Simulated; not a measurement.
## Formation energy and levels of the substitutional impurity P_Mg in MgO (Fm-3m)

Wanted: the transition levels of a substitutional impurity in MgO (Fm-3m), from a cell of 54 host atoms with 1 Mg taken out and 1 P put in.

Main program and level: unnamed code; place-levels on r2SCAN runs: charge-transition levels and formation energies with image-charge correction and potential alignment at the atomic sites; PAW set soft_1.

**What experiment says.**

“Electronic structure of alkaline earth and post-transition metal oxides” (2009, arxiv:0908.1581) quotes from earlier work for MgO, rocksalt (bulk crystal): band gap (literature experimental gap) 7.83 eV [Literature value based on experiment; other listed experimental values range from 7.7 to …].

Most raw output is cut from this account.

**1. Set-up**

The cell holds 54 atoms: 26 Mg, 27 O and 1 P. Cell: a = 8.925 Å, b = 8.925 Å, c = 8.925 Å, α = 60.0°, β = 60.0°, γ = 60.0°. It derives from MgO (space group Fm-3m). Nearest the centre at fractional (0.667, 0.667, 0.333): P51 at 0.00 Å, O28 at 2.10 Å, O44 at 2.10 Å, O32 at 2.10 Å, O34 at 2.10 Å, O46 at 2.10 Å, O50 at 2.10 Å, Mg9 at 2.98 Å.

Screening for the image-charge correction: ε∞ = 3.24, ε0 = 10.37, from a response run on this crystal (DFPT, PBEsol) at that run's own cell.

The cell's shortest repeat is 8.9 Å.

**2. Charge states**

Levels follow from differences of total energies between charge states, each relaxed by itself.

Each atom starts 0.05 Å or so off its site in a random direction: a symmetric start keeps its symmetry, and would miss off-centre moves and Jahn–Teller distortions. Forces are taken at one point at (¼, ¼, ¼). The cell holds 1 electron more than the neutral one, with a uniform background that keeps it neutral on the whole.

The sampling was tested on the host first: at the k-points planned (1x1x1 shifted 0.25 0.25 0.25) its energy lies 0.020 eV an atom from the dense-mesh value, under the bound of 0.02 eV set for this test; that bounds the host's error, not the defect's.

One of the inputs; charge, spin and start change from state to state.

Input file qm1.relax/input.yaml:

```yaml
crystal:
  lattice:
    - [0.0, 6.31124291, 6.31124291]
    - [6.31124291, 0.0, 6.31124291]
    - [6.31124291, 6.31124291, 0.0]
  atoms:
    - { symbol: Mg, position: [0.0, 0.0, 0.0] }
    - { symbol: O, position: [0.16666667, 0.16666667, 0.16666667] }
[... 6 atom lines left out ...]
    - { symbol: Mg, position: [0.0, 0.33333333, 0.33333333] }
[... 3 atom lines left out ...]
    - { symbol: Mg, position: [0.0, 0.66666667, 0.0] }
[... 1 atom line left out ...]
    - { symbol: Mg, position: [0.0, 0.66666667, 0.33333333] }
[... 5 atom lines left out ...]
    - { symbol: Mg, position: [0.33333333, 0.0, 0.33333333] }
[... 6 atom lines left out ...]
    - { symbol: O, position: [0.5, 0.5, 0.5] }
[... 1 atom line left out ...]
    - { symbol: O, position: [0.5, 0.5, 0.83333333] }
[... 1 atom line left out ...]
    - { symbol: O, position: [0.5, 0.83333333, 0.16666667] }
    - { symbol: Mg, position: [0.33333333, 0.66666667, 0.33333333] }
    - { symbol: O, position: [0.5, 0.83333333, 0.5] }
    - { symbol: Mg, position: [0.33333333, 0.66666667, 0.66666667] }
[... 1 atom line left out ...]
    - { symbol: Mg, position: [0.66666667, 0.0, 0.0] }
[... 1 atom line left out ...]
    - { symbol: Mg, position: [0.66666667, 0.0, 0.33333333] }
[... 4 atom lines left out ...]
    - { symbol: O, position: [0.83333333, 0.5, 0.16666667] }
    - { symbol: Mg, position: [0.66666667, 0.33333333, 0.33333333] }
    - { symbol: O, position: [0.83333333, 0.5, 0.5] }
    - { symbol: Mg, position: [0.66666667, 0.33333333, 0.66666667] }
[... 1 atom line left out ...]
    - { symbol: Mg, position: [0.66666667, 0.66666667, 0.0] }
    - { symbol: O, position: [0.83333333, 0.83333333, 0.16666667] }
    - { symbol: P, position: [0.66666667, 0.66666667, 0.33333333] }
[... 1 atom line left out ...]
    - { symbol: Mg, position: [0.66666667, 0.66666667, 0.66666667] }
    - { symbol: O, position: [0.83333333, 0.83333333, 0.83333333] }
  host:
    repeats: [3, 3, 3]
    atoms:
      - { symbol: Mg, position: [0.0, 0.0, 0.0] }
      - { symbol: O, position: [0.5, 0.5, 0.5] }
total_charge: -1
basis:
  ecutwfc: 500
  xc_grid: 2
hamiltonian:
  xc: r2scan
  pseudopotentials: { kind: paw, paw: { folder: soft_1 } }
kpoints:
  mp_grid: { grid: [1, 1, 1], shift: [0.25, 0.25, 0.25] }
scf:
  occupations: { method: fixed }
  max_iter: 80
output:
  forces: true
  charged_corrections:
    epsilon: 3.24
    static_epsilon: 10.37
    defect_position: [0.666667, 0.666667, 0.333333]
relax:
  f_tol: 0.02
  max_steps: 80
  random_displacement: { amplitude: 0.05, seed: 3995 }
checkpoint:
  write: "../qm1.relax.run"
  compress: false
  write_wavefunctions: true
  write_every: 100000
```

Command:

```sh
dft run input.yaml --threads 4 --pin off --max-ram 7536MiB --backend cpu --events-out ev --progress --plain --runs-dir out
```

The relaxed structure is kept and the sampling changed to a 2×2×2 shifted mesh.

The run of this state that the levels use, under r2SCAN:

Input file qm1.point/input.yaml:

```yaml
crystal:
  checkpoint: "../qm1.relax.run"
  host: checkpoint
total_charge: -1
basis:
  ecutwfc: 500
  xc_grid: 2
hamiltonian:
  xc: r2scan
  pseudopotentials: { kind: paw, paw: { folder: soft_1 } }
kpoints:
  mp_grid: { grid: [2, 2, 2], shift: [0.5, 0.5, 0.5] }
scf:
  occupations: { method: fermi_dirac, width: 0.01 }
  max_iter: 80
output:
  forces: true
  eigenvalues: true
  charged_corrections:
    epsilon: 3.24
    static_epsilon: 10.37
    defect_position: [0.666667, 0.666667, 0.333333]
  eigenstates: { localisation: true }
  populations: true
  band_densities: [{ bands: [v1, v1] }, { bands: [c1, c1] }]
  write_density: true
  write_potential: true
  volumetric_format: npy
checkpoint:
  read: "../qm1.relax.run"
  write: "../qm1.point.run"
  compress: false
  write_wavefunctions: false
  write_every: 100000
```

Relaxations under r2SCAN at one point at (¼, ¼, ¼); times on 4 threads of Arm Neoverse V2, shared host:

```
charge  moment (μB)  occupations    outcome  steps  largest displacement against the far atoms (Å)     time
    −1            0        fixed  converged     21                                            0.70  2.8 min
     0            1        fixed  converged     22                                            0.37  6.9 min
    +1            0        fixed  converged     14                                            0.35  1.9 min
    +2            1        fixed  converged     10                                            0.31  3.2 min
```

Single points under r2SCAN at a 2×2×2 shifted mesh; times on 4 threads of Arm Neoverse V2, shared host:

```
charge  moment (μB)  occupations    outcome     time
    −1            0  fermi-dirac  converged     50 s
     0            1  fermi-dirac  converged  1.9 min
    +1            0  fermi-dirac  converged     51 s
    +2            1  fermi-dirac  converged  1.9 min
```

Distances (Å) from P51 to the nearest atoms after relaxation with r2SCAN:

```
charge  moment (μB)      1.      2.      3.       4.       5.       6.
    −1            0  O 1.85  O 1.86  O 2.29  Mg 2.50  Mg 2.52  Mg 2.52
     0            1  O 1.78  O 1.78  O 2.43   O 2.44   O 2.48   O 2.49
    +1            0  O 1.73  O 1.73  O 1.73   O 2.49   O 2.49   O 2.49
    +2            1  O 1.66  O 1.66  O 1.66   O 2.30   O 2.30   O 2.30
```

**3. place-levels, r2SCAN**

A charged cell interacts with its images and the background, and its potential has another zero than the host's. place-levels removes the first by a point-charge model, screened by the static dielectric constant since the ions have relaxed around the charge, and the second by comparing potentials at atoms far from the defect.

The host is a run of the defect-free crystal in the same cutoffs, grids and k-points, so that basis and sampling errors cancel in part in the differences. The host is run in a cell of 2 atoms on a matching mesh. Its band edges are searched through the zone by a band path, so the gap is smaller than, or equal to, that on the mesh. Chemical potentials are energies per atom of Mg (hcp) and P (black phosphorus), run with the same functional and cutoff.

Input file levels.point.yaml:

```yaml
host:
  run: host.point.run
states: [qm1.point.run, q0_M1.point.run, qp1.point.run, qp2_M1.point.run]
geometry_from:
  qm1.point.run: qm1.relax.run
  q0_M1.point.run: q0_M1.relax.run
  qp1.point.run: qp1.relax.run
  qp2_M1.point.run: qp2_M1.relax.run
chemical_potentials:
  Mg:
    energy: -1926.407918
    dataset: "<sha256 of the dataset>"
  P:
    energy: -759.166194
    dataset: "<sha256 of the dataset>"
epsilon: 3.24
static_epsilon: 10.37
vertical:
  - { from: qm1.point.run, to: qm1.point_neutral.run }
  - { from: qp1.point.run, to: qp1.point_neutral.run }
  - { from: qp2_M1.point.run, to: qp2_M1.point_neutral.run }
```

Command:

```sh
dft place-levels levels.point.yaml -- --threads 4 --pin off --max-ram 7536MiB
```

Elapsed: 0.34 s, on 4 threads of Arm Neoverse V2, shared host.

Levels between the charges placed, in eV above the valence top:

```
        gap (eV)  (+2/+1)  (+1/0)  (0/−1)
r2SCAN      5.68     1.94    4.62    4.92
```

Corrections by state:

```
charge  moment (μB)  image terms and alignment (eV)  band filling (eV)  ε used  over the lowest of its charge, as the program ranks them, band filling apart (eV)
    +2          1.0                           1.084                  -   10.37                                                                              0.000
    +1          0.0                           0.306                  -   10.37                                                                              0.000
     0          1.0                           0.000                  -       -                                                                              0.000
    −1          0.0                           0.195                  -   10.37                                                                              0.000
```

The charged structures listed were also run neutral, and place-levels reads from each pair, by the potential or the spins, how wide the charge is by which they differ; that can be the carrier of either run.

```
charge  rms radius (Å)  spread where it is widest against the cell (Å)  wide from (Å)  reading
    +2             3.0                                            1.80           1.26     wide
    +1             3.4                                            2.14           1.26     wide
    −1             1.3                                            0.75           1.26   narrow
```

The neutral runs of these pairs need not share the spin of the lowest neutral state, and very wide values only mean spread over the cell.

From the program's caveats on the states, each cut to its opening words:

- charge +2 (1 μB): it parts from the run at its places by a charge that spreads by about 1.8 Å along one vector (1.3 Å or more is wide), by its potential at epsilon 3.24, taken [...]
- charge +2 (1 μB), +1, 0 (1 μB), −1: its alignment with the host at atomic sites is doubtful: the cell is too small to show whether the defect's potential has decayed: take a larger one
- charge +2 (1 μB): the far atoms show a dipole or second moment of the defect's charge, for which the correction takes or leaves out 0.213 eV: further moments aren't read, and [...]
- charge +2 (1 μB), 0 (1 μB): flagged: stability check not made
- charge +1: it parts from the run at its places by a charge that spreads by about 2.1 Å along one vector (1.3 Å or more is wide), by its potential at epsilon 3.24, taken [...]
- charge +1: the far atoms show a dipole or second moment of the defect's charge, for which the correction takes or leaves out 0.418 eV: further moments aren't read, and [...]
- charge 0 (1 μB): the far atoms show a dipole or second moment of the defect's charge, for which the correction takes or leaves out 0.059 eV: further moments aren't read, and [...]

Chemical potentials of the elements' reference phases, run alike. Formation energy by charge state (elemental references; gap 5.68 eV):

```
charge  at valence top (eV)  at conduction bottom (eV)  correction included (eV)
    +2                 1.83                      13.19                      1.08
    +1                 3.77                       9.45                      0.31
     0                 8.39                       8.39                      0.00
    −1                13.31                       7.63                      0.19
```

```tsv
Fermi level (eV)	lowest formation energy (eV)
0.00	1.83
0.52	2.87
1.03	3.90
1.55	4.93
2.06	5.83
2.58	6.35
3.10	6.87
3.61	7.39
4.13	7.90
4.65	8.39
5.16	8.15
5.68	7.63
```

**4. The same at the relaxations' own k-points**

The relaxations' own energies give the levels at their sampling, for comparison.

Input file levels.relax_mesh.yaml:

```yaml
host:
  run: host.relax.run
states: [qm1.relax.run, q0_M1.relax.run, qp1.relax.run, qp2_M1.relax.run]
chemical_potentials:
  Mg:
    energy: -1926.407918
    dataset: "<sha256 of the dataset>"
  P:
    energy: -759.166194
    dataset: "<sha256 of the dataset>"
```

Command:

```sh
dft place-levels levels.relax_mesh.yaml -- --threads 4 --pin off --max-ram 7536MiB
```

Wall time 0.11 s (4 threads).

Levels between neighbouring charges, in eV above the valence top:

```
                        gap (eV)  (+2/+1)  (+1/0)  (0/−1)
one point at (¼, ¼, ¼)      5.66     1.84    4.60    4.81
  a 2×2×2 shifted mesh      5.68     1.94    4.62    4.92
```

Going from one point at (¼, ¼, ¼) to a 2×2×2 shifted mesh moves the levels that carry no band-filling term by up to 0.11 eV and formation energies against the elements by up to 0.22 eV.

**5. Results**

| Property | Result |
| --- | --- |
| gap of the host | 5.68 eV (r2SCAN) |
| level (plus 2/plus 1) | 1.94 eV above the valence top |
| level (plus 1/0) | 4.62 eV above the valence top |
| level (0/minus 1) | 4.92 eV above the valence top |
| lowest of the charges placed, just above the valence top (0.02 eV) | +2 |
| lowest of the charges placed, just below the conduction bottom (0.02 eV) | −1 |
| lowest formation energy at mid-gap of the charges run, elemental references | 6.61 eV |

**Reading.** Of the charges placed (−1, 0, +1 and +2), the lowest changes at 1.94 eV (+2/+1), 4.62 eV (+1/0) and 4.92 eV (0/−1) above the valence top, in a gap of 5.68 eV. Charges above +2 and below −1 were not placed, so these runs say nothing of levels that involve them. States placed: +2 at 1 μB; +1 at 0 μB; 0 at 1 μB; −1 at 0 μB. Other spin states or structures, where not listed, weren't placed. P is taken at its element; compounds, which aren't counted here, bound the chemical potentials and would shift these formation energies. Going from one point at (¼, ¼, ¼) to a 2×2×2 shifted mesh moves the levels that carry no band-filling term by up to 0.11 eV and formation energies against the elements by up to 0.22 eV. The program doubts the alignment of potentials for at least one state, a sign that the cell is small. Keep in mind: the images are only 8.9 Å apart; r2SCAN makes the gap too small and tends to spread out bound carriers; where a gas molecule sets a chemical potential or the host's formation energy, its binding is uncorrected; force components of up to 0.16 eV/Å remain in a run at the final settings.

Calculation against experiment:

| quantity | measured | r2SCAN |
| --- | --- | --- |
| band gap (least gap of the host) (eV) | 7.83 | 5.68 (-2.15 eV) |

Measured values from arxiv:0908.1581 (2009).

How well it matches: The band gap is off by -2.15 eV: a clear miss. Local and semilocal functionals usually give gaps below the measured ones. Zero-point and thermal motion shift the measured gap.

[Logs are printed without paths, hosts, clocks, repeated set-up lines and the standing remarks that a program may print on its own settings, such as how far it seeks lower states.]

[Hosts, paths, dates, database ids (printed as entryN), source tags and the programs' standing remarks are cut or masked in the printed files.]

[Where a table of states has a column of steps, it counts the stored structures, which are thinned; the runs took as many ionic steps or more.]

[A defect's name tells the site on which it was built; relaxed atoms can leave that site.]

[For some hosts the program warned that the k-mesh of the response run may be too coarse for force constants and the static dielectric constant; such warnings are not shown here.]
